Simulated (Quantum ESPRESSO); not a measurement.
# Collinear magnetic orders of Nd2SeO2 with Quantum ESPRESSO

A self-consistent run ends on one state, which hangs on the start. Several orders of Nd2SeO2 are started in Quantum ESPRESSO and their energies compared.

Method: PBE with U = 6 eV on Nd f (atomic projectors); plane waves with SSSP 1.3 efficiency PBE potentials, no spin-orbit coupling, in Quantum ESPRESSO 7.5.

## 1. The structure

The structure is trigonal, space group P-3m1 (No. 164). The conventional cell has a = 3.975 Å, b = 3.975 Å, c = 6.985 Å, α = 90.00°, β = 90.00°, γ = 120.00°. Nearest to Nd lie 4 O at 2.31 to 2.38 Å and 3 Se at 3.06 Å. Nearest to Se lie 6 Nd at 3.06 Å. Nearest to O lie 4 Nd at 2.31 to 2.38 Å. Farther neighbours and most contacts between anions are not listed.

Coordinates:

```cif
data_structure
_symmetry_space_group_name_H-M 'P-3m1'
_symmetry_Int_Tables_number 164
_cell_length_a 3.9750
_cell_length_b 3.9750
_cell_length_c 6.9850
_cell_angle_alpha 90.000
_cell_angle_beta 90.000
_cell_angle_gamma 120.000
_cell_volume 95.58
loop_
_atom_site_label
_atom_site_type_symbol
_atom_site_symmetry_multiplicity
_atom_site_Wyckoff_symbol
_atom_site_fract_x
_atom_site_fract_y
_atom_site_fract_z
_atom_site_occupancy
Nd1 Nd 2 d 0.33333 0.66667 0.29000 1
Se1 Se 1 a 0.00000 0.00000 0.00000 1
O1 O 2 d 0.33333 0.66667 0.62000 1
```

The cell comes from the Crystallography Open Database.

## 2. Run 1, typed as ferro ++

The signs are those of the starting moments on the seeded atoms, the atoms that are given a moment.

pw.in reads:

```
&CONTROL
  calculation = 'scf'
  prefix = 'pwscf'
  outdir = './tmp'
  pseudo_dir = './pseudo'
  disk_io = 'nowf'
/
&SYSTEM
  ibrav = 0
  nat = 5
  ntyp = 3
  ecutwfc = 55
  ecutrho = 440
  nbnd = 51
  occupations = 'smearing'
  smearing = 'fd'
  degauss = 0.00734986
  nspin = 2
  starting_magnetization(1) = 0.2143
  starting_magnetization(2) = 0
  starting_magnetization(3) = 0
/
&ELECTRONS
  conv_thr = 1d-08
  electron_maxstep = 150
  mixing_beta = 0.5
  mixing_ndim = 12
/
ATOMIC_SPECIES
Nd    144.2420 Nd.paw.z_14.atompaw.wentzcovitch.v1.2.upf
Se     78.9710 Se_pbe_v1.uspp.F.UPF
O      15.9990 O.pbe-n-kjpaw_psl.0.1.UPF
CELL_PARAMETERS angstrom
   3.9750000000    0.0000000000    0.0000000000
  -1.9875000000    3.4424509800    0.0000000000
   0.0000000000    0.0000000000    6.9850000000
ATOMIC_POSITIONS crystal
Nd      0.3333333333    0.6666666667    0.2900000000
Nd      0.6666666667    0.3333333333    0.7100000000
Se      0.0000000000    0.0000000000    0.0000000000
O       0.3333333333    0.6666666667    0.6200000000
O       0.6666666667    0.3333333333    0.3800000000
K_POINTS automatic
6 6 6 0 0 0
HUBBARD {atomic}
U Nd-4f 6.0000
```

The run is started by

```sh
OMP_NUM_THREADS=1 mpirun -n 4 pw.x -nk 4 -in pw.in > pw.out
```

Log:

```text
Program PWSCF v.7.5 starts

     file Nd.paw.z_14.atompaw.wentzcovitch.v1.2.upf: wavefunction(s)  6S 0P 5D 0D 0F renormalized
     file O.pbe-n-kjpaw_psl.0.1.UPF: wavefunction(s)  2P renormalized
     Message from routine setup:
     using ibrav=0 with symmetry is DISCOURAGED, use correct ibrav instead

     K-points division:     npool     =       4
     Subspace diagonalization in iterative solution of the eigenvalue problem:

     G-vector sticks info
     --------------------
     sticks:   dense  smooth     PW     G-vecs:    dense   smooth      PW
     Sum        1723     847    253               100559    35541    5673

     Using Slab Decomposition

     bravais-lattice index     =            0
     lattice parameter (alat)  =       7.5117  a.u.
     unit-cell volume          =     645.0122 (a.u.)^3
     number of atoms/cell      =            5
     number of atomic types    =            3
     number of electrons       =        46.00
     number of Kohn-Sham states=           51
     kinetic-energy cutoff     =      55.0000  Ry
     charge density cutoff     =     440.0000  Ry
     scf convergence threshold =      1.0E-08
     mixing beta               =       0.5000
     number of iterations used =           12  plain     mixing
     Exchange-correlation= SLA  PW   PBX  PBC
                           (   1   4   3   4   0   0   0)
     Hubbard projectors: atomic
     Hubbard parameters of DFT+U (Dudarev formulation) in eV:
     U(Nd-4f) =  6.0000

     Internal variables: lda_plus_u =T, lda_plus_u_kind = 0

     Internal variables: orbital_resolved =F, hub_pot_fix =F, apply_U = F

     celldm(1)=   7.511661  celldm(2)=   0.000000  celldm(3)=   0.000000
     celldm(4)=   0.000000  celldm(5)=   0.000000  celldm(6)=   0.000000

     crystal axes: (cart. coord. in units of alat)
               a(1) = (   1.000000   0.000000   0.000000 )
               a(2) = (  -0.500000   0.866025   0.000000 )
               a(3) = (   0.000000   0.000000   1.757233 )

     reciprocal axes: (cart. coord. in units 2 pi/alat)
               b(1) = (  1.000000  0.577350 -0.000000 )
               b(2) = (  0.000000  1.154701  0.000000 )
               b(3) = (  0.000000 -0.000000  0.569077 )

     PseudoPot. # 1 for Nd read from file:
     Nd.paw.z_14.atompaw.wentzcovitch.v1.2.upf
     Pseudo is Projector augmented-wave + core cor, Zval = 14.0
     Generated using ATOMPAW code
     Shape of augmentation charge: BESSEL
     Using radial grid of 1105 points,  8 beta functions with:
                l(1) =   0
                l(2) =   0
                l(3) =   1
                l(4) =   1
                l(5) =   2
                l(6) =   2
                l(7) =   3
                l(8) =   3
     Q(r) pseudized with 0 coefficients

     PseudoPot. # 2 for Se read from file:
     Se_pbe_v1.uspp.F.UPF
     Pseudo is Ultrasoft + core correction, Zval =  6.0
     Generated by new atomic code, or converted to UPF format
     Using radial grid of  877 points,  6 beta functions with:
                l(1) =   0
                l(2) =   0
                l(3) =   1
                l(4) =   1
                l(5) =   2
                l(6) =   2
     Q(r) pseudized with  8 coefficients,  rinner =    1.300   1.300   1.300
                                                       1.300   1.300

     PseudoPot. # 3 for O  read from file:
     O.pbe-n-kjpaw_psl.0.1.UPF
     Pseudo is Projector augmented-wave + core cor, Zval =  6.0
     Generated using "atomic" code by A. Dal Corso  v.5.0.99 svn rev. 10869
     Shape of augmentation charge: BESSEL
     Using radial grid of 1095 points,  4 beta functions with:
                l(1) =   0
                l(2) =   0
                l(3) =   1
                l(4) =   1
     Q(r) pseudized with 0 coefficients

     atomic species   valence    mass     pseudopotential
     Nd               14.00   144.24200     Nd( 1.00)
     Se                6.00    78.97100     Se( 1.00)
     O                 6.00    15.99900     O ( 1.00)

     Starting magnetic structure
     atomic species   magnetization
     Nd              0.214
     Se              0.000
     O               0.000

     12 Sym. Ops., with inversion, found

   Cartesian axes

     site n.     atom                  positions (alat units)
         1        Nd     tau(   1) = (  -0.0000000   0.5773503   0.5095975  )
         2        Nd     tau(   2) = (   0.5000000   0.2886751   1.2476352  )
         3        Se     tau(   3) = (   0.0000000   0.0000000   0.0000000  )
         4        O      tau(   4) = (  -0.0000000   0.5773503   1.0894843  )
         5        O      tau(   5) = (   0.5000000   0.2886751   0.6677484  )

     number of k points=    34  Fermi-Dirac smearing, width (Ry)=  0.0073
                       cart. coord. in units 2pi/alat
        k(    1) = (   0.0000000   0.0000000   0.0000000), wk =   0.0046296
        k(    2) = (   0.0000000   0.0000000   0.0948461), wk =   0.0092593
        k(    3) = (   0.0000000   0.0000000   0.1896922), wk =   0.0092593
        k(    4) = (   0.0000000   0.0000000  -0.2845383), wk =   0.0046296
        k(    5) = (   0.0000000   0.1924501   0.0000000), wk =   0.0277778
        [... 29 further k-points ...]

     Dense  grid:   100559 G-vectors     FFT dimensions: (  54,  54,  90)

     Smooth grid:    35541 G-vectors     FFT dimensions: (  36,  36,  64)

     Generating pointlists ...
     new r_m :   0.2392 (alat units)  1.7968 (a.u.) for type    1
     new r_m :   0.3177 (alat units)  2.3861 (a.u.) for type    2
     new r_m :   0.2392 (alat units)  1.7968 (a.u.) for type    3

     Initial potential from superposition of free atoms

     starting charge      45.9876, renormalised to      46.0000

     STARTING HUBBARD OCCUPATIONS:

     =================== HUBBARD OCCUPATIONS ===================
     ------------------------ ATOM    1 ------------------------
     Tr[ns(  1)] (up, down, total) =   3.00000  0.00000  3.00000
     Atomic magnetic moment for atom   1 =   3.00000
     [... lines left out ...]
     ------------------------ ATOM    2 ------------------------
     Tr[ns(  2)] (up, down, total) =   3.00000  0.00000  3.00000
     Atomic magnetic moment for atom   2 =   3.00000
     [... lines left out ...]
     Number of occupied Hubbard levels =    6.0000

     Atomic wfc used for Hubbard projectors are NOT orthogonalized

     Starting wfcs are   76 randomized atomic wfcs
     Checking if some PAW data can be deallocated...

     Self-consistent Calculation

     iteration #  1     ecut=    55.00 Ry     beta= 0.50
     Davidson diagonalization with overlap
     ethr =  1.00E-02,  avg # of iterations =  7.2

     =================== HUBBARD OCCUPATIONS ===================
     ------------------------ ATOM    1 ------------------------
     Tr[ns(  1)] (up, down, total) =   3.06967  0.05909  3.12875
     Atomic magnetic moment for atom   1 =   3.01058
     [... lines left out ...]
     ------------------------ ATOM    2 ------------------------
     Tr[ns(  2)] (up, down, total) =   3.06967  0.05909  3.12875
     Atomic magnetic moment for atom   2 =   3.01058
     [... lines left out ...]
     Number of occupied Hubbard levels =    6.2575

     total energy              =   -1201.06163013 Ry
     estimated scf accuracy    <       1.46792625 Ry

     total magnetization       =     6.00 Bohr mag/cell
     absolute magnetization    =     6.49 Bohr mag/cell

     iteration #  2     ecut=    55.00 Ry     beta= 0.50
     Davidson diagonalization with overlap
     ethr =  3.19E-03,  avg # of iterations =  2.1

     total energy              =   -1199.77499578 Ry
     estimated scf accuracy    <      13.77887386 Ry

     total magnetization       =    11.16 Bohr mag/cell
     absolute magnetization    =    11.41 Bohr mag/cell

     iteration #  3     ecut=    55.00 Ry     beta= 0.50
     Davidson diagonalization with overlap
     ethr =  3.19E-03,  avg # of iterations =  1.9

     total energy              =   -1201.77870893 Ry
     estimated scf accuracy    <       0.73845416 Ry

     total magnetization       =     5.99 Bohr mag/cell
     absolute magnetization    =     6.30 Bohr mag/cell

     [... further iterations left out ...]

     iteration # 29     ecut=    55.00 Ry     beta= 0.50
     Davidson diagonalization with overlap
     ethr =  5.44E-09,  avg # of iterations =  3.0

     total energy              =   -1202.18516834 Ry
     estimated scf accuracy    <       0.00000005 Ry

     total magnetization       =     6.00 Bohr mag/cell
     absolute magnetization    =     6.70 Bohr mag/cell

     iteration # 30     ecut=    55.00 Ry     beta= 0.50
     Davidson diagonalization with overlap
     ethr =  1.19E-10,  avg # of iterations =  8.9

     total energy              =   -1202.18516832 Ry
     estimated scf accuracy    <       0.00000062 Ry

     total magnetization       =     6.00 Bohr mag/cell
     absolute magnetization    =     6.70 Bohr mag/cell

     iteration # 31     ecut=    55.00 Ry     beta= 0.50
     Davidson diagonalization with overlap
     ethr =  1.19E-10,  avg # of iterations =  2.0

     total energy              =   -1202.18516817 Ry
     estimated scf accuracy    <       0.00000009 Ry

     total magnetization       =     6.00 Bohr mag/cell
     absolute magnetization    =     6.70 Bohr mag/cell

     iteration # 32     ecut=    55.00 Ry     beta= 0.50
     Davidson diagonalization with overlap
     ethr =  1.19E-10,  avg # of iterations =  2.0

     Magnetic moment per site  (integrated on atomic sphere of radius R)
     atom   1 (R=0.239)  charge=  9.3773  magn=  2.9786
     atom   2 (R=0.239)  charge=  9.3773  magn=  2.9786
     atom   3 (R=0.318)  charge=  5.2127  magn= -0.1755
     atom   4 (R=0.239)  charge=  6.1390  magn= -0.0720
     atom   5 (R=0.239)  charge=  6.1390  magn= -0.0720

     End of self-consistent calculation

     =================== HUBBARD OCCUPATIONS ===================
     ------------------------ ATOM    1 ------------------------
     Tr[ns(  1)] (up, down, total) =   3.21586  0.07563  3.29149
     Atomic magnetic moment for atom   1 =   3.14023
     [... lines left out ...]
     ------------------------ ATOM    2 ------------------------
     Tr[ns(  2)] (up, down, total) =   3.21586  0.07563  3.29149
     Atomic magnetic moment for atom   2 =   3.14023
     [... lines left out ...]
     Number of occupied Hubbard levels =    6.5830

     [... lines left out ...]
     the Fermi energy is    10.3321 ev

!    total energy              =   -1202.18516889 Ry
     estimated scf accuracy    <          3.0E-09 Ry
     smearing contrib. (-TS)   =      -0.01616485 Ry
     internal energy E=F+TS    =   -1202.16900403 Ry

     The total energy is F=E-TS. E is the sum of the following terms:
     one-electron contribution =     -83.85895871 Ry
     hartree contribution      =      78.81907624 Ry
     xc contribution           =     -73.26973072 Ry
     ewald contribution        =    -245.61969757 Ry
     Hubbard energy            =       0.26550639 Ry
     one-center paw contrib.   =    -878.50519966 Ry

     total magnetization       =     6.00 Bohr mag/cell
     absolute magnetization    =     6.70 Bohr mag/cell

     convergence has been achieved in  32 iterations

=------------------------------------------------------------------------------=
   JOB DONE.
=------------------------------------------------------------------------------=
```

Elapsed: 5.6 min, on 4 MPI ranks of Arm Neoverse V1, shared host; peak memory 1.7 GiB.

Spin moment in the atom's sphere by atom:

```tsv
atom	spin moment in the atom's sphere (μB)
Nd1	2.98
Nd2	2.98
Se3	-0.18
O4	-0.07
O5	-0.07
```

Read from the output:

| Quantity | Value |
| --- | --- |
| smearing term TS | 0.2199 eV |
| magnetization | 6.003 μB |
| absolute magnetization | 6.704 μB |
| final state | ferromagnetic |

Spin density in the ac plane at fractional y = 0.333, with atoms of Nd and O within 0.2 Å of it.

Ten even steps from '_' (-0.1 e/Å³) to '@' (4.2 e/Å³), each cell a mean:
```
____________________________
____________________________
____________________________
____________________________
________________..--::______
______________::==**++::____
______________--##@@%%==..__
______________::**%%**--..__
______________..::==::..____
__________________..________
____________________________
____________________________
____________________________
____________________________
____________________________
____________________________
____________________________
____________________________
____________________________
____________________________
____________________________
____________________________
____________________________
____________________________
```
Columns run along a (4.0 Å), rows up along c (7.0 Å). Atoms in or near the plane, at fractional coordinates: Nd at (0.67, 0.71), O at (0.67, 0.38).

Valence density in the ac plane at fractional y = 0.333, with atoms of Nd and O within 0.2 Å of it. It is the smooth field of the valence electrons, not physical close to the nuclei.

Values in e/Å³, 24 rows by 14 columns, each cell a mean:
```
0.2 0.3 0.3 0.3 0.2 0.2 0.1 0.1 0.1 0.1 0.1 0.1 0.1 0.2
0.2 0.2 0.3 0.2 0.2 0.1 0.1 0.1 0.1 0.1 0.1 0.1 0.1 0.1
0.1 0.2 0.2 0.2 0.1 0.1 0.1 0.2 0.3 0.4 0.3 0.2 0.1 0.1
0.1 0.1 0.1 0.1 0.1 0.1 0.3 0.5 1.0 1.3 1.0 0.6 0.3 0.2
0.1 0.1 0.1 0.1 0.1 0.2 0.6 1.3 2.3 3.1 2.5 1.5 0.7 0.3
0.1 0.1 0.1 0.1 0.1 0.3 1.1 2.6 3.9 4.6 4.1 2.9 1.3 0.4
0.2 0.1 0.1 0.1 0.2 0.4 1.4 3.3 4.8 5.3 4.9 3.6 1.7 0.5
0.2 0.1 0.2 0.1 0.2 0.4 1.3 3.0 4.4 5.0 4.6 3.3 1.6 0.5
0.2 0.2 0.2 0.2 0.2 0.3 0.8 1.8 2.9 3.7 3.1 2.0 0.9 0.3
0.1 0.2 0.2 0.2 0.1 0.2 0.3 0.7 1.3 1.8 1.5 0.8 0.4 0.2
0.1 0.1 0.1 0.1 0.1 0.1 0.2 0.3 0.5 0.7 0.6 0.4 0.2 0.1
0.1 0.1 0.1 0.1 0.1 0.1 0.2 0.3 0.5 0.7 0.6 0.4 0.2 0.1
0.1 0.1 0.1 0.1 0.1 0.1 0.3 0.7 1.4 2.0 1.6 0.8 0.3 0.1
0.1 0.1 0.1 0.1 0.1 0.2 0.5 1.4 3.7 5.2 4.2 1.8 0.6 0.2
0.2 0.2 0.2 0.2 0.2 0.2 0.6 2.1 5.3 6.3 5.7 2.6 0.7 0.3
0.2 0.3 0.3 0.3 0.2 0.2 0.5 1.7 4.3 5.9 4.9 2.1 0.6 0.3
0.2 0.3 0.4 0.3 0.2 0.2 0.3 0.8 1.7 2.4 1.9 0.9 0.4 0.2
0.2 0.3 0.3 0.3 0.2 0.2 0.2 0.3 0.5 0.6 0.5 0.3 0.2 0.2
0.2 0.2 0.3 0.2 0.2 0.1 0.1 0.1 0.2 0.2 0.2 0.1 0.1 0.1
0.1 0.2 0.2 0.2 0.1 0.1 0.1 0.1 0.1 0.1 0.1 0.1 0.1 0.1
0.1 0.2 0.2 0.2 0.1 0.1 0.1 0.0 0.0 0.0 0.0 0.0 0.1 0.1
0.2 0.2 0.3 0.2 0.2 0.1 0.1 0.1 0.0 0.0 0.0 0.0 0.1 0.1
0.2 0.3 0.3 0.3 0.2 0.2 0.1 0.1 0.0 0.0 0.0 0.1 0.1 0.1
0.2 0.3 0.4 0.3 0.3 0.2 0.1 0.1 0.0 0.0 0.0 0.1 0.1 0.2
```
Columns run along a (4.0 Å), rows up along c (7.0 Å). Atoms in or near the plane, at fractional coordinates: Nd at (0.67, 0.71), O at (0.67, 0.38).

(Part 1 of 2 ends here.)

[Logs and program files are shortened in this print: banners, set-up blocks, solver, clock and traceback lines can be left out without a mark of their own.]

[Logs are printed without paths, hosts, clocks, repeated set-up lines and the standing remarks that a program may print on its own settings, such as how far it seeks lower states.]

[Hosts, paths, dates, database ids (printed as entryN), source tags and the programs' standing remarks are cut or masked in the printed files.]

[Where a cell is said to come from a database of computed structures, the database is the Materials Project.]
